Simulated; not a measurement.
# The vacancy V_F in LiF (Fm-3m) at charge −1, part 2 of 2

Wanted: the geometry of V_F at charge −1 in LiF (Fm-3m), and the states that it brings. We take a cell of 54 host atoms with 1 F taken out.

Plane-wave PAW DFT, PBEsol; relaxation and single points of a defect supercell at fixed charge in a uniform background.

So far: The structure; Geometry, PBEsol.

### 3. Levels and charges at this geometry

Level of this step: plane-wave PAW DFT, PBEsol; single point of a charged defect supercell on the structure relaxed with PBEsol; PAW set soft_1.

Defect states can disperse in a cell of this size, so the energy is taken again at a 2×2×2 shifted mesh, on the relaxed structure. This run also reports how far each state near the gap is spread.

The sampling is now a 2×2×2 shifted mesh.

File qm1.point/input.yaml:

```yaml
crystal:
  checkpoint: "../qm1.relax.run"
  host: checkpoint
total_charge: -1
basis:
  ecutwfc: 420
  xc_grid: 2
hamiltonian:
  xc: pbesol
  pseudopotentials: { kind: paw, paw: { folder: soft_1 }, xc_functional: pbe }
kpoints:
  mp_grid: { grid: [2, 2, 2], shift: [0.5, 0.5, 0.5] }
scf:
  occupations: { method: fermi_dirac, width: 0.01 }
  max_iter: 100
output:
  forces: true
  eigenvalues: true
  charged_corrections:
    epsilon: 2.09
    static_epsilon: 9.46
    defect_position: [0.5, 0.5, 0.5]
  eigenstates: { localisation: true }
  populations: true
  band_densities: [{ bands: [v1, v1] }, { bands: [c1, c1] }]
  write_density: true
  write_potential: true
  volumetric_format: npy
checkpoint:
  read: "../qm1.relax.run"
  write: "../qm1.point.run"
  compress: false
  write_wavefunctions: false
  write_every: 100000
```

Run with:

```console
dft run input.yaml --threads 4 --pin off --max-ram 7536MiB --backend cpu --events-out ev --progress --plain --runs-dir out
```

Numbers of over 12 decimals in the logs are rounded to 6 here.

The log of the run:

```text
[...]
crystal.checkpoint: the structure is that of <dir>, a `relax` run, at its step 4: its result, under pbesol at a charge of -1 e; 53 atoms read, 0 with a starting moment; crystal.structure_sha256 for this input is
[...]
Crystal: 53 atoms, lattice volume = 414.893 Å³
Basis set: ecut = 420 eV, 7991 PW (Γ), exchange–correlation on 120×120×120 points (8 copies of the dense FFT grid, shifted against one another)
Bands: 185, of which v1, the nominal top of the filled ones, is band 132 counted from 1 (131 counted from 0)
Symmetry: 1 space group operations
[...]
k-points: 4 of 8 (time reversal used)
[...]
Stability of the state it starts from, as read at its close in the unpolarized treatment: not read negative (Ritz values of 1 − χ₀K, real part plus size of imaginary part, from 1.1 to 1.1, by its mixing steps under no symmetry)
[...]
iter 1 solved again at ethr=1.67e-6 eV; its pass at ethr=3.10e-3 eV (dr2=4.42e-3 eV) is discarded
[...]
SCF iter   6: F=-26363.735314 eV  HF=-26363.735314 eV  |F-HF|=2.58e-8  |Δ(HF+E_count)|=   3.83e-7  Δρ=4.37e-6  dr2=6.68e-8  ethr=3.79e-11  ⟨swp⟩=19.2  Hψ=5929  notcnv=0
SCF 1 converged in 6 iterations: F = -26363.735314 eV  dr2 = 6.68e-8
[...]
SCF converged after 6 iterations
Free energy (F): -26363.735314 eV
[...]
Internal energy: -26363.735314 eV  (E = F + TS)
E sigma→0 (E₀):  -26363.735314 eV
Fermi energy:    9.664082 eV
[...]
--- Forces (eV/Å), atoms counted from 1 ---
  atom   1  Li     0.00023545    -0.00033095     0.00170487
  atom   2  F     -0.00103608    -0.00265699     0.00032289
  [... 7 atoms left out ...]
  atom  10  F      0.01048396    -0.01737005    -0.01131439
  [... 11 atoms left out ...]
  atom  22  F     -0.01855839     0.01575591    -0.01654979
  [... 1 atom left out ...]
  atom  24  F      0.00070241     0.02105291    -0.01874705
  [... 1 atom left out ...]
  atom  26  F     -0.01537553    -0.01258176     0.01251721
  [... 1 atom left out ...]
  atom  28  Li     0.00389089     0.01016112     0.05567434
  [... 3 atoms left out ...]
  atom  32  Li     0.01066325     0.05152894     0.00789773
  [... 1 atom left out ...]
  atom  34  Li    -0.05165676    -0.00886937    -0.00503369
  [... 9 atoms left out ...]
  atom  44  Li     0.05188874     0.00893288     0.00609503
  [... 1 atom left out ...]
  atom  46  Li    -0.00590595    -0.05505017    -0.01003197
  [... 3 atoms left out ...]
  atom  50  Li    -0.00485408    -0.00839208    -0.05381596
  [... 3 atoms left out ...]
  max |Σ_I F_I| component: 4.91e-5 eV/Å
--- Charged-cell corrections in eV (Makov–Payne, q = -1.000 e, ε = 2.090 of the electrons, 9.460 with the ions) ---
[...]
E_corr1          = +1.334042  (monopole, q²α_M/2εL)
  F Makov-Payne    = n/a  (the rows are of the electrons' constant alone; dft place-levels tells what screens the charge)
[...]
--- Band table (eV) ---
[...]
[... further k-points left out ...]
--- Löwdin populations: 53 sites ---
  site symbol       q [e]
     0     Li      2.2247
     1      F      7.7245
  [... 7 atoms left out ...]
     9      F      7.7325
  [... 11 atoms left out ...]
    21      F      7.7325
  [... 1 atom left out ...]
    23      F      7.7324
  [... 1 atom left out ...]
    25      F      7.7325
  [... 1 atom left out ...]
    27     Li      2.3920
  [... 3 atoms left out ...]
    31     Li      2.3925
  [... 1 atom left out ...]
    33     Li      2.3926
  [... 9 atoms left out ...]
    43     Li      2.3927
  [... 1 atom left out ...]
    45     Li      2.3923
  [... 3 atoms left out ...]
    49     Li      2.3922
  [... 3 atoms left out ...]
  spilling = 0.007443 (of n_electrons = 264.000000)
--- Band densities, each state counted as filled ---
  window                                       electrons  max residual (eV)  cut levels
  bands: [v1, v1]                               2.000000             2.5e-9           0
  bands: [c1, c1]                               2.000000             1.0e-4           0
```

It took 27 s on 4 threads of Arm Neoverse V1, shared host; peak memory 1.6 GiB.

The column dr2 measures how far the density is from self-consistency, as an energy; F and HF (Harris–Foulkes) agree once it is small.

Under PBEsol at a 2×2×2 shifted mesh the largest force component on this structure is 0.06 eV/Å.

States next to the filling edge at the first k-point, on the run's own zero (eigenstates.tsv). The participation number counts the atoms that a state is spread over, of 53; bands count from 0.

```csv
spin,band,energy (eV),occupation,participation,largest share on,share
both,126,0.965,2.00,20.2,F12,0.07
both,127,0.984,2.00,20.9,F53,0.07
both,128,0.984,2.00,20.9,F16,0.07
both,129,1.056,2.00,26.9,F10,0.05
both,130,1.057,2.00,26.9,F22,0.05
both,131,8.307,2.00,9.3,Li32,0.13
both,132,10.902,0.00,48.4,Li1,0.03
both,133,11.646,0.00,45.4,Li32,0.03
both,134,11.949,0.00,37.3,Li32,0.05
both,135,11.949,0.00,37.3,Li34,0.05
both,136,12.127,0.00,48.7,F53,0.03
```

Under PBEsol at the first k-point of a 2×2×2 shifted mesh, the highest filled state is spread over 9 of 53 atoms, and the lowest empty one, 2.60 eV above it, is spread over 48 of 53 atoms.

Löwdin populations of the atoms near the centre, and their excess over far atoms of the same element, which can also hold differences between inequivalent host sites (the log counts sites from 0):

| atom | distance from the centre (Å) | electrons | excess |
| --- | --- | --- | --- |
| Li44 | 1.87 | 2.393 | 0.167 |
| Li28 | 1.88 | 2.392 | 0.166 |
| Li32 | 1.88 | 2.392 | 0.167 |
| Li46 | 1.88 | 2.392 | 0.167 |
| Li34 | 1.89 | 2.393 | 0.167 |
| Li50 | 1.89 | 2.392 | 0.166 |
| F22 | 2.84 | 7.732 | 0.008 |
| F24 | 2.84 | 7.732 | 0.008 |

Smooth density of the highest filled band in the ac plane at fractional y = 0.500, through the centre, with atoms of F within 0.45 Å of it.

Ten steps, logarithmic in the rise over the least value, from '_' (0.00 Å⁻³) to '@' (0.16 Å⁻³), each cell a mean:
```
..::::..__________..::::....______________....
..::--::____________::==::..________________..
..::++++::..________::++==..__________________
____::++##++__....__++##++..__________..______
______==##**__::--::::####--__________________
________::::::==++++==::--..__________________
________..::==**######**==::..________________
________::==**##%%%%%%%%##++==::______________
________..==**##%%@@@@@@%%##**==..____________
......::::--**##%%@@@@@@@@%%##++::..--........
..::==++##::++##%%@@@@@@@@@@%%##==::##++==::..
..::==**%%**--**%%@@@@@@@@@@@@%%**::####++==::
....::::--==..++##%%@@@@@@@@@@%%##==::++::::::
........__..__--++##%%@@@@@@@@%%##++::______..
______________..==++##%%%%%%%%%%##++--..______
________________..--++**########**==::..______
____________________..--++******==::..________
__________________..==**::--====::::**++..____
______....__________--%%##::..::..::####::____
________..________..::**++::________==++++::..
..________________..::====..__________::++--::
....______________....::::..____________::::::
......____________..........____________......
```
Columns run along a (8.4 Å), rows up along c (8.4 Å). Atoms in or near the plane, at fractional coordinates: F at (0.17, 0.17), F at (0.16, 0.50), F at (0.16, 0.84), F at (0.50, 0.16), F at (0.50, 0.84), F at (0.84, 0.16), F at (0.84, 0.50), F at (0.83, 0.83).

Smooth density of the lowest empty band in the ac plane at fractional y = 0.500, through the centre, with atoms of F within 0.45 Å of it.

Values in units of 1e-2 Å⁻³, 12 rows by 16 columns, each cell a mean:
```
0.4 0.2 0.3 0.4 0.6 0.4 0.1 0.2 0.1 0.3 0.4 0.2 0.2 0.3 0.5 0.6
0.4 0.5 3.4 1.2 0.3 0.5 0.2 2.0 2.0 0.2 0.3 0.2 0.8 3.2 0.7 0.4
0.5 0.3 0.9 1.0 0.2 0.5 0.4 0.3 0.6 0.2 0.2 0.4 0.2 1.2 0.9 0.2
0.5 0.5 0.5 0.4 0.5 0.7 0.7 0.4 0.1 0.1 0.2 0.4 0.4 0.3 0.2 0.3
0.2 0.1 0.2 0.4 0.6 0.7 0.7 0.5 0.3 0.1 0.1 0.1 0.1 0.2 0.3 0.3
0.1 0.5 2.7 0.6 0.2 0.4 0.4 0.3 0.2 0.2 0.2 0.1 0.3 2.0 0.6 0.2
0.2 0.2 0.9 0.6 0.0 0.1 0.2 0.2 0.3 0.4 0.5 0.5 0.2 1.3 1.1 0.1
0.3 0.4 0.3 0.2 0.2 0.2 0.1 0.2 0.4 0.6 0.8 0.7 0.6 0.4 0.3 0.3
0.3 0.1 0.2 0.3 0.4 0.3 0.1 0.1 0.2 0.5 0.7 0.4 0.2 0.3 0.5 0.6
0.4 0.4 2.8 1.0 0.2 0.4 0.1 1.0 1.4 0.2 0.5 0.3 0.6 2.8 0.6 0.4
0.5 0.3 1.2 1.4 0.1 0.3 0.3 0.5 2.0 0.4 0.3 0.5 0.3 1.8 1.2 0.2
0.5 0.6 0.4 0.3 0.3 0.4 0.3 0.2 0.1 0.1 0.3 0.5 0.6 0.4 0.3 0.3
```
Columns run along a (8.4 Å), rows up along c (8.4 Å). Atoms in or near the plane, at fractional coordinates: F at (0.17, 0.17), F at (0.16, 0.50), F at (0.16, 0.84), F at (0.50, 0.16), F at (0.50, 0.84), F at (0.84, 0.16), F at (0.84, 0.50), F at (0.83, 0.83).

Electrostatic potential energy in the ac plane at fractional y = 0.500, through the centre, with atoms of F within 0.45 Å of it. With pseudopotentials it is smooth inside the atoms' cores, unlike the true potential.

Values in eV, 12 rows by 16 columns, each cell a mean:
```
  7   1  -1   6   7   7   5  -3   4   7   7   7   1   3   7   7
  7 -15 -37 -20   6   7   1 -32 -32  -2   7   6 -23 -35 -10   7
  7   5 -15 -23   2   8   7  -4 -24 -11   7   7   0 -24 -22   5
  7   7   7   7   8   8   8   8   8   7   7   7   7   7   6   7
  7   2   1   7   7   9  10  11  10   8   7   7   2   2   7   7
  7 -15 -36 -17   7   9  11  12  12  11   9   7 -19 -35 -14   7
  7   4 -19 -26   1   8   9  11  12  12  10   8   3 -22 -24   3
  7   7   7   6   7   8   8   9  10  10   9   8   8   7   6   7
  7   3   0   6   7   7   6   2   7   8   8   8   4   4   7   7
  7 -11 -36 -21   5   7   0 -31 -26   1   7   7 -19 -33 -11   7
  7   5 -16 -27  -2   7   7 -11 -31 -13   7   7   1 -25 -26   3
  7   7   7   6   7   7   7   7   6   6   7   7   7   7   5   7
```
Columns run along a (8.4 Å; values clipped at the 3rd and 97th percentile), rows up along c (8.4 Å). Atoms in or near the plane, at fractional coordinates: F at (0.17, 0.17), F at (0.16, 0.50), F at (0.16, 0.84), F at (0.50, 0.16), F at (0.50, 0.84), F at (0.84, 0.16), F at (0.84, 0.50), F at (0.83, 0.83).

From the caveats of place-levels on the PBEsol run of this state at a 2×2×2 shifted mesh, each cut to its opening words:

- charge −1: its alignment with the host at atomic sites is doubtful: the cell is too small to show whether the defect's potential has decayed: take a larger one

### 4. What came out

```json
{
  "charge": "−1",
  "total moment": "none, the run has no spin polarisation",
  "energy gained in the first finished relaxation of this state as set up": "0.92 eV, from the randomly displaced start",
  "largest displacement from the ideal sites": "0.09 Å",
  "atoms nearest to the centre": "Li 1.87, Li 1.88, Li 1.88, Li 1.88, Li 1.89, Li 1.89 Å",
  "correction by place-levels, image charge and alignment (PBEsol)": "0.53 eV",
  "highest filled state at the first k-point": "spread over 9 of 53 atoms",
  "lowest empty state at the first k-point": "2.60 eV above it, spread over 48 of 53 atoms"
}
```

What this shows: At charge −1 the cell relaxes by 0.92 eV from its start (a figure that depends in part on that start) in its first finished relaxation; after the last one (PBEsol) atoms stand up to 0.09 Å from the ideal sites; at the first k-point the highest filled state is spread over 9 of 53 atoms and the lowest empty one lies 2.60 eV above it. place-levels (PBEsol) holds charge −1 at 0 μB, and puts (0/−1) at 7.66 eV above the valence top, with a gap of 9.48 eV. The energy fell by 0.920 eV from the randomly displaced start; against the sites as typed, Li34 ends farthest off, by 0.09 Å, once the mean shift is taken out. Against a neutral run at the same places, place-levels reads the difference in charge as narrow (0.66 Å where it is widest against the cell, wide from 1.18 Å); the carrier so read can be that of either run. Keep in mind: the images are only 8.4 Å apart; PBEsol makes the gap too small and tends to spread out bound carriers.

[Logs are printed without paths, hosts, clocks, repeated set-up lines and the standing remarks that a program may print on its own settings, such as how far it seeks lower states.]

[Hosts, paths, dates, database ids (printed as entryN), source tags and the programs' standing remarks are cut or masked in the printed files.]

[A defect's name tells the site on which it was built; relaxed atoms can leave that site.]

[For some hosts the program warned that the k-mesh of the response run may be too coarse for force constants and the static dielectric constant; such warnings are not shown here.]
